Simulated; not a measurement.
# Ca_C in CaZnC2O6 (R-3), charge 0

How does the lattice of CaZnC2O6 (R-3) respond to Ca_C at charge 0, and which states lie at the filling edge? The model is a cell of 80 host atoms with 1 C taken out and 1 Ca put in.

Method: plane-wave PAW DFT, PBEsol and r2SCAN; relaxation and single points of a defect supercell.

This is a report of a sequence of runs, with most program output left out.

**1. Starting point**

The cell holds 80 atoms: 9 Ca, 8 Zn, 15 C and 48 O. Cell: a = 11.991 Å, b = 11.991 Å, c = 11.991 Å, α = 47.3°, β = 47.3°, γ = 47.3°. It derives from CaZnC2O6 (space group R-3). Nearest the centre at fractional (0.379, 0.379, 0.879): Ca13 at 0.00 Å, O57 at 1.29 Å, O35 at 1.29 Å, O6 at 1.29 Å, Zn32 at 3.03 Å, Zn52 at 3.03 Å, Zn2 at 3.03 Å, O58 at 3.07 Å.

Structure file:

Known beforehand: the electronic dielectric constant, (3.38, 3.38, 2.61), and the static one, (10.54, 10.54, 8.61), from a response run on this crystal (DFPT, PBEsol) at that run's own cell.

The cell's shortest repeat is 9.6 Å.

**2. Geometry, PBEsol**

Random displacements of about 0.05 Å break the site symmetry at the start, so that the relaxation can reach a distorted minimum if there is one. Forces are taken at one point at (¼, ¼, ¼).

q0.relax/input.yaml reads:

```yaml
crystal:
  lattice:
    - [2.40485163, 1.38844172, 5.31355129]
    - [-2.40485163, 1.38844172, 5.31355129]
    - [0.0, -2.77688349, 5.31355127]
  atoms:
    - { symbol: Ca, position: [0.0, 0.0, 0.0] }
    - { symbol: Zn, position: [0.5, 0.5, 0.5] }
    - { symbol: C, position: [0.75772416, 0.75772416, 0.75772416] }
    - { symbol: C, position: [0.24227584, 0.24227584, 0.24227584] }
    - { symbol: O, position: [0.73051136, 0.03638481, 0.50192049] }
    - { symbol: O, position: [0.50192049, 0.73051136, 0.03638481] }
    - { symbol: O, position: [0.03638481, 0.50192049, 0.73051136] }
    - { symbol: O, position: [0.26948864, 0.96361519, 0.49807951] }
    - { symbol: O, position: [0.49807951, 0.26948864, 0.96361519] }
    - { symbol: O, position: [0.96361519, 0.49807951, 0.26948864] }
  supercell: [2, 2, 2]
  defects: [{ substitution: { at: 12, symbol: Ca } }]
basis:
  ecutwfc: 420
  xc_grid: 2
hamiltonian:
  xc: pbesol
kpoints:
  mp_grid: { grid: [1, 1, 1], shift: [0.25, 0.25, 0.25] }
scf:
  occupations: { method: fixed }
  max_iter: 60
output:
  forces: true
  charged_corrections: { epsilon: [3.38, 3.38, 2.61], static_epsilon: [10.54, 10.54, 8.61] }
relax:
  f_tol: 0.02
  max_steps: 80
  random_displacement: { amplitude: 0.05, seed: 681 }
checkpoint:
  write: "../q0.relax.run"
  compress: false
  write_wavefunctions: true
  write_every: 100000
```

Run with:

```bash
> dft run input.yaml --threads 4 --pin off --max-ram 7536MiB --backend cpu --events-out ev --progress --plain --runs-dir out
```

Elapsed: 3.9 min, on 4 threads of Arm Neoverse V1, shared host; peak memory 1.8 GiB.

The program's message: “Error: did not converge after 60 iterations: dr2 = 1.64e0 (threshold 3.02e-5), under the density mixer `msr1`, which `scf.mixing.algorithm: auto` chose by the deck's other keys (type `scf.mixing.algor …”

**3. Relaxing the atoms**

Each atom starts 0.05 Å or so off its site in a random direction: a symmetric start keeps its symmetry, and would miss off-centre moves and Jahn–Teller distortions. Forces are taken at one point at (¼, ¼, ¼).

The mend: a small smearing, so that levels that cross can share an electron.

q0.relax_smeared/input.yaml, as its differences from q0.relax/input.yaml of step 2:

```diff
@@ -26,3 +26,3 @@
 scf:
-  occupations: { method: fixed }
+  occupations: { method: fermi_dirac, width: 0.01 }
   max_iter: 60
@@ -36,3 +36,3 @@
 checkpoint:
-  write: "../q0.relax.run"
+  write: "../q0.relax_smeared.run"
   compress: false
```

Elapsed: 13 min, on 4 threads; peak memory 2.1 GiB; 49 min of CPU time.

Step by step:

| step | energy less that of the first step (eV) | largest force component (eV/Å) |
| --- | --- | --- |
| 1 | 0.0000 | 38.9447 |
| 2 | -17.3028 | 21.9932 |
| 3 | -26.9060 | 9.8766 |
| 4 | -30.7273 | 4.5254 |
| 5 | -32.2098 | 0.7508 |
| 6 | -32.6083 | 0.8931 |
| 7 | -32.9482 | 0.5571 |
| 8 | -33.2019 | 0.5239 |
| 9 | -33.3788 | 0.6180 |
| 10 | -33.5097 | 0.4748 |
| 11 | -33.5914 | 0.2747 |
| 12 | -33.6445 | 0.2167 |
| 13 | -33.6951 | 0.1140 |
| 14 | -33.7297 | 0.1706 |
| 15 | -33.7411 | 0.3177 |
| 16 | -33.7131 | 0.3495 |
| 17 | -33.7863 | 0.2410 |
| 18 | -33.8033 | 0.0434 |
| 19 | -33.8045 | 0.0249 |
| 20 | -33.8047 | 0.0136 |

Relaxation step 16 was tried and not accepted.

The atoms that moved most (Å, from the sites as typed, ahead of the random displacement):

```csv
atom,dx,dy,dz,length
Ca13,0.001,-0.001,1.106,1.106
O6,0.363,-0.443,-0.301,0.647
O35,-0.566,-0.094,-0.299,0.647
O57,0.203,0.534,-0.300,0.645
Ca71,0.054,-0.351,0.061,0.360
Ca21,0.275,0.223,0.060,0.360
Ca41,-0.331,0.126,0.061,0.359
Ca61,0.001,0.000,0.305,0.305
```

The largest force component ends at 0.0136 eV/Å, within the tolerance of 0.02 eV/Å. The energy fell by 33.80 eV, counted from the randomly displaced start.

Neighbours of Ca13 at the end:

| atom | distance (Å) |
| --- | --- |
| O57 | 2.160 |
| O35 | 2.161 |
| O6 | 2.161 |
| O10 | 2.335 |
| O39 | 2.336 |
| O58 | 2.336 |
| Zn2 | 2.980 |
| Zn52 | 2.980 |
| Zn32 | 2.982 |

**4. Levels and charges at this geometry**

The relaxed structure is kept and the sampling changed to a 2×2×2 shifted mesh. This run also reports how far each state near the gap is spread.

The sampling is now a 2×2×2 shifted mesh.

q0.point/input.yaml reads:

```yaml
crystal:
  checkpoint: "../q0.relax_smeared.run"
  host: checkpoint
basis:
  ecutwfc: 420
  xc_grid: 2
hamiltonian:
  xc: pbesol
kpoints:
  mp_grid: { grid: [2, 2, 2], shift: [0.5, 0.5, 0.5] }
scf:
  occupations: { method: fermi_dirac, width: 0.01 }
  max_iter: 60
output:
  forces: true
  eigenvalues: true
  charged_corrections:
    epsilon: [3.38, 3.38, 2.61]
    static_epsilon: [10.54, 10.54, 8.61]
    defect_position: [0.378862, 0.378862, 0.878862]
  eigenstates: { localisation: true }
  populations: true
  band_densities: [{ bands: [v1, v1] }, { bands: [c1, c1] }]
  write_density: true
  write_potential: true
  volumetric_format: npy
checkpoint:
  read: "../q0.relax_smeared.run"
  write: "../q0.point.run"
  compress: false
  write_wavefunctions: false
  write_every: 100000
```

Elapsed: 3 min, on 4 threads; peak memory 5.1 GiB.

Under PBEsol at a 2×2×2 shifted mesh the largest force component on this structure is 0.24 eV/Å, so it isn't at rest in these settings.

From eigenstates.tsv, first k-point; energies on the run's zero. The participation number counts the atoms that a state is spread over, of 80; bands count from 0.

```csv
spin,band,energy (eV),occupation,participation,largest share on,share
both,262,5.690,2.00,6.4,O6,0.23
both,263,5.731,2.00,23.0,O18,0.08
both,264,5.734,2.00,23.9,O20,0.09
both,265,5.909,1.96,7.0,O35,0.25
both,266,5.910,1.96,7.0,O6,0.27
both,267,5.937,1.51,10.2,O30,0.17
both,268,9.880,0.00,38.2,C14,0.07
both,269,10.195,0.00,43.1,Zn22,0.05
both,270,10.628,0.00,31.4,C14,0.12
both,271,10.704,0.00,18.5,C14,0.17
both,272,10.833,0.00,29.8,C24,0.08
```

Löwdin populations of the atoms near the centre, and their excess over far atoms of the same element, which can also hold differences between inequivalent host sites (the log counts sites from 0):

```csv
atom,distance from the centre (Å),electrons,excess
Ca13,1.11,8.314,0.017
O35,1.65,7.081,0.436
O6,1.65,7.080,0.435
O57,1.65,7.080,0.436
Ca21,2.80,8.302,0.004
Ca71,2.80,8.302,0.004
Ca41,2.80,8.302,0.004
O39,3.14,6.667,0.022
```

Electrostatic potential energy in the ac plane at fractional y = 0.379, through the centre, with atoms of C and Ca and O within 0.45 Å of it. With pseudopotentials it is smooth inside the atoms' cores, unlike the true potential.

Values in eV, 13 rows by 16 columns, each cell a mean:
```
 10   4   2   8   9  -4 -35 -20   5   8   8   6 -16 -17   3  11
 11  10   9  10  11  10  -8 -28  -6   8  10  11   8 -22 -34   2
 10  10   7  10  12  12  11   7   4   8   9  11  12   8  -6   0
 10  10   7   7  11  11   9   9  10  10   8   9  11  11  10   9
  7  10   9   7   9  11   8   0   1   9  10   7   9  10   9   7
  2   5   5 -11   6  11  10   4 -10  -1   7 -13  -3  10  10   7
  7   4   7 -18 -28   4  11  11   6   3   7  -5 -33  -3  10  10
 11  10   9  10  -3 -29 -15   9  11  10  10  10   3 -26 -17   8
 10  10   6  11  11  -4 -29  -4  10  10   9  11  11  -2 -30  -8
  9  10   5   6  12  11   7   6  10  10   6   7  11  11   8   5
 10  11   9   8  10  11  10   8   9  10   8   4   8  11  11  10
  5   7  10  10   9   9   9   7   4   6   8   1   8  11  11   8
  3  -4   5   5   7  -1  -2   7   6   3   5 -23 -22   8  12  10
```
Columns run along a (12.0 Å; values clipped at the 3rd and 97th percentile), rows up along c (12.0 Å). Atoms in or near the plane, at fractional coordinates: C at (0.38, 0.38), Ca at (0.41, 0.91), O at (0.25, 0.51), C at (0.88, 0.37), O at (0.76, 0.02), C at (0.88, 0.88), O at (0.75, 0.50).

Valence density in the ac plane at fractional y = 0.379, through the centre, with atoms of C and Ca and O within 0.45 Å of it. It is the smooth field of the valence electrons, not physical close to the nuclei.

Ten steps, logarithmic in the rise over the least value, from '0' (0.0 e/Å³) to '9' (6.3 e/Å³), each cell a mean:
```
1123433344457887421111124788642000
0011221122236899741100001357765210
0011110000112588863111100024676531
1123332000001246654222221001456653
2113454310000122332222332100134554
2212455421000012333212333210002333
1111234432100011233221222210000011
0000123332100012222221122211000000
1001122221111123443212233211111111
2211345432111223565422355431112222
3322357875210122355532368874211233
2222247998531011223432258998520122
1111114689863100001111124788742100
0011001256776421000000001357765310
0112221013567654100112100024676641
1123443100245665421123321001356664
3113465420012455432123443100124554
3211355542000133332112444310001333
2111134442100001121111334321000012
0111112222100000011011223321100000
1111222211111121111112233221112211
2222344321111223222212456531112222
3444345543222223333322479974101233
2345434554346643222222358997410112
```
Columns run along a (12.0 Å), rows up along c (12.0 Å). Atoms in or near the plane, at fractional coordinates: C at (0.38, 0.38), Ca at (0.41, 0.91), O at (0.25, 0.51), C at (0.88, 0.37), O at (0.76, 0.02), C at (0.88, 0.88), O at (0.75, 0.50).

**5. Single point, r2SCAN**

r2SCAN on the same structure is run to see how far the result rests on the functional, though not on the errors that semilocal functionals share; the sampling changes too, to one point at (¼, ¼, ¼), so differences hold both changes.

The sampling is now one point at (¼, ¼, ¼).

q0.r2scan/input.yaml reads:

```yaml
crystal:
  checkpoint: "../q0.relax_smeared.run"
  host: checkpoint
basis:
  ecutwfc: 500
  xc_grid: 2
hamiltonian:
  xc: r2scan
kpoints:
  mp_grid: { grid: [1, 1, 1], shift: [0.25, 0.25, 0.25] }
scf:
  occupations: { method: fermi_dirac, width: 0.01 }
  max_iter: 60
output:
  forces: true
  eigenvalues: true
  charged_corrections:
    epsilon: [3.38, 3.38, 2.61]
    static_epsilon: [10.54, 10.54, 8.61]
    defect_position: [0.378862, 0.378862, 0.878862]
checkpoint:
  write: "../q0.r2scan.run"
  compress: false
  write_wavefunctions: false
  write_every: 100000
```

Elapsed: 1.7 min, on 4 threads; peak memory 2.7 GiB.

Under r2SCAN at one point at (¼, ¼, ¼) the largest force component on this structure is 0.36 eV/Å, so it isn't at rest in these settings. Filled and empty levels lie 0.00 eV apart, against 0.00 eV under PBEsol at the same k-points.

**6. Results**

| Quantity | Value |
| --- | --- |
| charge | 0 |
| total moment | none, the run has no spin polarisation |
| energy over the lowest state of this charge, uncorrected | 0.29 eV |
| energy gained in the first finished relaxation of this state as set up | 33.80 eV, from the randomly displaced start |
| largest displacement from the ideal sites (PBEsol) | 1.11 Å |
| neighbours of Ca13 (PBEsol) | O 2.16, O 2.16, O 2.16, O 2.34, O 2.34, O 2.34 Å |
| move of Ca13 off its site | 1.11 Å |
| states at the filling edge | filled in part |

At charge 0 the cell relaxes by 33.80 eV from its start (a figure that depends in part on that start) in its first finished relaxation; after the last one (PBEsol) atoms stand up to 1.11 Å from the ideal sites. Another run of this charge, with another spin or start, lies 0.29 eV lower under PBEsol at a 2×2×2 shifted mesh, so this is not the ground state. The energy fell by 33.805 eV from the randomly displaced start; against the sites as typed, Ca13 ends farthest off, by 1.11 Å. Ca13 ends 1.11 Å from where it was put, so the defect's name tells the start alone. Under PBEsol at a 2×2×2 shifted mesh the largest force component on this structure is 0.24 eV/Å, so it isn't at rest in these settings. Under PBEsol at a 2×2×2 shifted mesh, some levels at the filling edge are filled in part, under a smearing of 0.01 eV. Fixed occupations did not converge here, and a width of 0.01 eV did. Limits: PBEsol makes the gap too small and tends to spread out bound carriers; force components of up to 0.24 eV/Å remain in a run at the final settings.

[Logs are printed without paths, hosts, clocks, repeated set-up lines and the standing remarks that a program may print on its own settings, such as how far it seeks lower states.]

[Hosts, paths, dates, database ids (printed as entryN), source tags and the programs' standing remarks are cut or masked in the printed files.]

[A defect's name tells the site on which it was built; relaxed atoms can leave that site.]

[For some hosts the program warned that the k-mesh of the response run may be too coarse for force constants and the static dielectric constant; such warnings are not shown here.]
